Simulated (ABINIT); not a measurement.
## Quasiparticle gap of BaO (Fm-3m) in ABINIT

Wanted: ground state, empty states, screening and self-energy for BaO (Fm-3m).

Main program and level: ABINIT 10.8.3; PBE and many-body steps on it, plane waves.

This is a report of a sequence of runs, with most program output left out.

The database entry behind the starting cell differs from later determinations by our own check (about 0.7 % short), so it need not match the best structure at ambient conditions.

## Step 1: The starting structure

The structure is cubic, space group Fm-3m (No. 225). Conventional cell: a = 5.500 Å, b = 5.500 Å, c = 5.500 Å, α = 90.00°, β = 90.00°, γ = 90.00°. Nearest to Ba lie 6 O at 2.75 Å. Nearest to O lie 6 Ba at 2.75 Å. Farther neighbours and most contacts between anions are not listed.

The cell and positions come from the Crystallography Open Database and are kept as given unless a step says otherwise. Spin-orbit coupling is left out unless a step names it.

## Step 2: Ground state

This step: ABINIT 10.8.3; DFT, PBE, plane waves, norm-conserving pseudopotentials.

The ground-state density comes first.

run.abi

```
acell 3*1.0 Angstrom
rprim 
  -0.000000000000 2.750000000000 2.750000000000
  2.750000000000 -0.000000000000 2.750000000000
  2.750000000000 2.750000000000 -0.000000000000
ntypat 2
znucl 56 8
natom 2
typat 1 2
xred 
  0.000000000000 0.000000000000 0.000000000000
  0.500000000000 0.500000000000 0.500000000000
pp_dirpath "pseudos"
pseudos "Ba.upf, O.upf"
ecut 36
ngkpt 6 6 6
nshiftk 1
shiftk 0 0 0
kptopt 1
chksymbreak 0
nband 13
occopt 1
tolvrs 1e-10
nstep 60
prtwf 0
optforces 0
optstress 0
indata_prefix "in"
outdata_prefix "out"
tmpdata_prefix "tmp"
```

On the command line:

```console
$ OMP_NUM_THREADS=1 mpirun -n 8 abinit run.abi > log
```

It took 3.7 s on 8 MPI ranks of Intel Xeon 6975P-C (Granite Rapids), shared host; peak memory 0.62 GiB.

This step gave:

```
total energy               : -1217.1409 eV
gap                        : 1.939 eV
k of the valence top       : 0.5, 0.5, 0
k of the conduction bottom : 0.5, 0.5, 0
least direct gap           : 1.939 eV
```

The gap is direct, at (0.500, 0.500, 0.000).

## Step 3: Bands along the symmetry lines

Levels along a band path, at the cheap level, show where the edges lie and whether the meshes to come will hold them.

run.abi

```
acell 3*1.0 Angstrom
rprim 
  -0.000000000000 2.750000000000 2.750000000000
  2.750000000000 -0.000000000000 2.750000000000
  2.750000000000 2.750000000000 -0.000000000000
ntypat 2
znucl 56 8
natom 2
typat 1 2
xred 
  0.000000000000 0.000000000000 0.000000000000
  0.500000000000 0.500000000000 0.500000000000
pp_dirpath "pseudos"
pseudos "Ba.upf, O.upf"
ecut 36
iscf -2
irdden 1
kptopt 0
nkpt 50
kpt 
  0.00000000 0.00000000 0.00000000
  0.06250000 0.00000000 0.06250000
  0.12500000 0.00000000 0.12500000
  0.18750000 0.00000000 0.18750000
  0.25000000 0.00000000 0.25000000
  0.31250000 0.00000000 0.31250000
  0.37500000 0.00000000 0.37500000
  0.43750000 0.00000000 0.43750000
  0.50000000 0.00000000 0.50000000
  0.51562500 0.03125000 0.51562500
  0.53125000 0.06250000 0.53125000
  0.54687500 0.09375000 0.54687500
  0.56250000 0.12500000 0.56250000
  0.57812500 0.15625000 0.57812500
  0.59375000 0.18750000 0.59375000
  0.60937500 0.21875000 0.60937500
  0.62500000 0.25000000 0.62500000
  0.37500000 0.37500000 0.75000000
  0.32812500 0.32812500 0.65625000
  0.28125000 0.28125000 0.56250000
  0.23437500 0.23437500 0.46875000
  0.18750000 0.18750000 0.37500000
  0.14062500 0.14062500 0.28125000
  0.09375000 0.09375000 0.18750000
  0.04687500 0.04687500 0.09375000
  0.00000000 0.00000000 0.00000000
  0.06250000 0.06250000 0.06250000
  0.12500000 0.12500000 0.12500000
  0.18750000 0.18750000 0.18750000
  0.25000000 0.25000000 0.25000000
  0.31250000 0.31250000 0.31250000
  0.37500000 0.37500000 0.37500000
  0.43750000 0.43750000 0.43750000
  0.50000000 0.50000000 0.50000000
  0.50000000 0.46875000 0.53125000
  0.50000000 0.43750000 0.56250000
  0.50000000 0.40625000 0.59375000
  0.50000000 0.37500000 0.62500000
  0.50000000 0.34375000 0.65625000
  0.50000000 0.31250000 0.68750000
  0.50000000 0.28125000 0.71875000
  0.50000000 0.25000000 0.75000000
  0.50000000 0.21875000 0.71875000
  0.50000000 0.18750000 0.68750000
  0.50000000 0.15625000 0.65625000
  0.50000000 0.12500000 0.62500000
  0.50000000 0.09375000 0.59375000
  0.50000000 0.06250000 0.56250000
  0.50000000 0.03125000 0.53125000
  0.50000000 0.00000000 0.50000000
istwfk *1
nband 15
nbdbuf 2
tolwfr 1e-08
nstep 40
prtwf 0
prtvol 0
indata_prefix "in"
outdata_prefix "out"
tmpdata_prefix "tmp"
```

Wall time 4.1 s (8 MPI ranks); peak memory 0.57 GiB.

This step gave:

```yaml
gap: 1.939 eV
k_of_the_valence_top: 0.5, 0, 0.5
k_of_the_conduction_bottom: 0.5, 0, 0.5
least_direct_gap: 1.939 eV
```

The gap is 1.939 eV, as in the run before at this level.

The electronic bands at the labelled points (eV, zero at the top of the highest filled band; v1 is the highest filled band, c1 the lowest empty one):

```tsv
point	v4	v3	v2	v1	c1	c2	c3	c4
Γ	-10.36	-0.44	-0.44	-0.44	3.66	4.70	4.70	4.70
halfway	-10.65	-1.42	-0.41	-0.41	2.95	5.34	6.95	6.95
X	-10.98	-0.21	-0.21	0.00	1.94	6.08	9.02	9.41
halfway	-10.93	-0.46	-0.39	-0.04	2.34	6.41	7.98	9.22
U	-10.81	-0.99	-0.81	-0.16	3.39	6.59	7.12	8.67
jump to K	-10.81	-0.99	-0.81	-0.16	3.39	6.59	7.12	8.67
halfway	-10.40	-1.62	-1.36	-0.49	4.32	5.71	5.83	6.90
Γ	-10.36	-0.44	-0.44	-0.44	3.66	4.70	4.70	4.70
halfway	-10.43	-1.38	-1.06	-1.06	4.45	5.78	5.78	5.91
L	-10.49	-2.06	-1.57	-1.57	4.96	7.24	7.24	8.19
halfway	-10.47	-1.61	-0.98	-0.92	4.86	5.46	7.93	7.99
W	-10.43	-1.42	-0.22	-0.22	4.60	4.60	6.96	9.90
halfway	-10.71	-0.85	-0.27	-0.08	2.71	6.58	7.07	9.42
X	-10.98	-0.21	-0.21	0.00	1.94	6.08	9.02	9.41
```

## Step 4: Empty states on the mesh, 4×4×4 mesh, 83 bands

The sums over transitions need many empty states on a uniform mesh; this step solves for them.

run.abi

```
acell 3*1.0 Angstrom
rprim 
  -0.000000000000 2.750000000000 2.750000000000
  2.750000000000 -0.000000000000 2.750000000000
  2.750000000000 2.750000000000 -0.000000000000
ntypat 2
znucl 56 8
natom 2
typat 1 2
xred 
  0.000000000000 0.000000000000 0.000000000000
  0.500000000000 0.500000000000 0.500000000000
pp_dirpath "pseudos"
pseudos "Ba.upf, O.upf"
ecut 36
ngkpt 4 4 4
nshiftk 1
shiftk 0 0 0
kptopt 1
chksymbreak 0
irdden 1
istwfk *1
nband 83
prtvol 0
optdriver 6
gwr_task "HDIAGO"
paral_kgb 0
occopt 1
indata_prefix "in"
outdata_prefix "out"
tmpdata_prefix "tmp"
```

Wall time 12 s (8 MPI ranks); peak memory 4.1 GiB; 91 s of CPU time.

Numbers from this step:

* gap: 1.938 eV
* k of the valence top: 0.5, 0.5, 0
* k of the conduction bottom: 0.5, 0.5, 0
* least direct gap: 1.938 eV
* k points computed: 8
* lowest point of the top converged band, above the valence top: 70.1781 eV

On this mesh the gap is 1.938 eV.

## Step 5: Screening, 4×4×4 mesh, 75 bands, screening to 136.1 eV

The RPA dielectric matrix is built and inverted for each q.

This step: RPA screening on PBE, plane waves, norm-conserving pseudopotentials.

Edit run.abi of step 4 so:

```diff
@@ -20,10 +20,11 @@
 chksymbreak 0
-irdden 1
 istwfk *1
-nband 83
-prtvol 0
-optdriver 6
-gwr_task "HDIAGO"
-paral_kgb 0
 occopt 1
+irdwfk 1
+optdriver 3
+nband 75
+ecuteps 5
+inclvkb 2
+awtr 1
+symchi 1
 indata_prefix "in"
```

The job ended after 5.4 s (8 MPI ranks; peak memory 1.1 GiB).

This step gave:

* ε∞ with local fields, on this mesh, along the program's q direction: 4.173
* the same without local fields: 4.650
* plasma frequency: 23.03 eV
* plane waves in the screening matrix: 169

Local fields lower ε∞ by 10 %. On a Γ-centred mesh this coarse the value itself is usually too large, while a short band sum pulls it down.

## Step 6: Self-energy, 4×4×4 mesh, 75 bands, screening to 136.1 eV

The self-energy is evaluated for the states that the input lists, and the levels follow from it, in one-shot runs by the linearised quasiparticle equation.

This step: G0W0 on PBE, plane waves, norm-conserving pseudopotentials.

Edit run.abi of step 5 so:

```diff
@@ -23,8 +23,17 @@
 irdwfk 1
-optdriver 3
+optdriver 4
 nband 75
+gwcalctyp 0
+ecutsigx 36
+symsigma 1
+nkptgw 2
+kptgw 
+  0.5000000000 0.5000000000 0.0000000000
+  0.0000000000 0.0000000000 0.0000000000
+bdgw 
+  6 10
+  6 12
 ecuteps 5
-inclvkb 2
-awtr 1
-symchi 1
+irdscr 1
+ppmodel 1
 indata_prefix "in"
```

Elapsed: 3.4 s, on 8 MPI ranks; peak memory 1.1 GiB.

This step gave:

```
G0W0 gap on the points computed              : 2.808 eV
starting gap on the mesh                     : 1.938 eV
k of the valence top                         : 0.5, 0.5, 0
k of the conduction bottom                   : 0.5, 0.5, 0
Z at the valence top                         : 0.773
Z at the conduction bottom                   : 0.847
least direct G0W0 gap on the computed points : 2.808 eV
```

The gap on the mesh goes from 1.94 eV to 2.81 eV, a correction of +0.87 eV.

Limits: finite bands, cutoff and mesh; no spin-orbit coupling; coarse k mesh. v1 is the top filled band, c1 the lowest empty one. Levels before and after the correction, in eV, zero at the valence-band top of each column:

```tsv
	conduction bottom	valence top
Kohn-Sham	1.94	0.00
G0W0	2.81	0.00
```

```tsv
	level	energy (eV)
Kohn-Sham	(0.5 0.5 0) v3-v2	-0.213
Kohn-Sham	(0.5 0.5 0) v1	0.000
Kohn-Sham	(0.5 0.5 0) c1	1.938
Kohn-Sham	(0.5 0.5 0) c2	6.085
G0W0	(0.5 0.5 0) v3-v2	-0.215
G0W0	(0.5 0.5 0) v1	0.000
G0W0	(0.5 0.5 0) c1	2.808
G0W0	(0.5 0.5 0) c2	7.398
```

## Step 7: Where the time went

Times are wall times on 8 MPI ranks of Intel Xeon 6975P-C (Granite Rapids), shared host, good to a factor of about two.

```tsv
step	time	share	memory (GiB)
ground state	3.7 s	13 %	0.62
bands along the symmetry lines	4.1 s	15 %	0.57
empty states on the mesh	12 s	41 %	4.1
screening	5.4 s	19 %	1.1
self-energy	3.4 s	12 %	1.1
```

## Step 8: Results

```
PBE gap              : 1.94 eV, direct
G0W0 gap on the mesh : 2.81 eV
GW settings          : 4×4×4 mesh, 75 bands, screening to 136.1 eV, Godby-Needs plasmon pole
known limits         : not at the basis limit; no spin-orbit coupling; coarse k mesh
```

G0W0 moves the gap on the mesh from 1.94 eV to 2.81 eV (+0.87 eV), with Z of 0.77 and 0.85 at the edges. Local fields lower the RPA ε∞ on this mesh from 4.65 to 4.17; a Γ-centred mesh this coarse tends to raise both, most where the direct gap is narrow, while a short band sum lowers them. Only 2 of the mesh's irreducible points were corrected, so a valley elsewhere could overtake. The dearest step here is «empty states on the mesh». Bands and cutoff are finite, so the gap is not at the basis limit. The miss can reach some tenths of an eV and take either sign; the mesh is an error of its own. In the G0W0 run levels were corrected at 2 k points alone, so a gap called «on the mesh» is the least over those, and an edge elsewhere would be missed. The 4×4×4 mesh is coarse for this cell, which bears on the long-range parts of exchange and screening. The many-body steps are scalar-relativistic: spin-orbit coupling is not in them.

[Paths, hosts, dates, memory and timing lines, banners, echoed tables and standing remarks are left out of the program output.]

[Logs are printed without paths, hosts, clocks, repeated set-up lines and the standing remarks that a program may print on its own settings, such as how far it seeks lower states.]

[Runs of the session that timed out or met a known fault of the program may be left out.]

[Hosts, paths, dates, database ids (printed as entryN), source tags and the programs' standing remarks are cut or masked in the printed files.]

[G0W0 gaps are taken among the corrected bands and points alone; a level outside them can change the order at an edge.]

[Where the unnamed code stands beside ABINIT at settings called matched, ABINIT's density can come from a denser mesh and the files from another edition; pairs whose starting gaps differed by over 0.03 eV were left out, so agreement reads better than it is.]
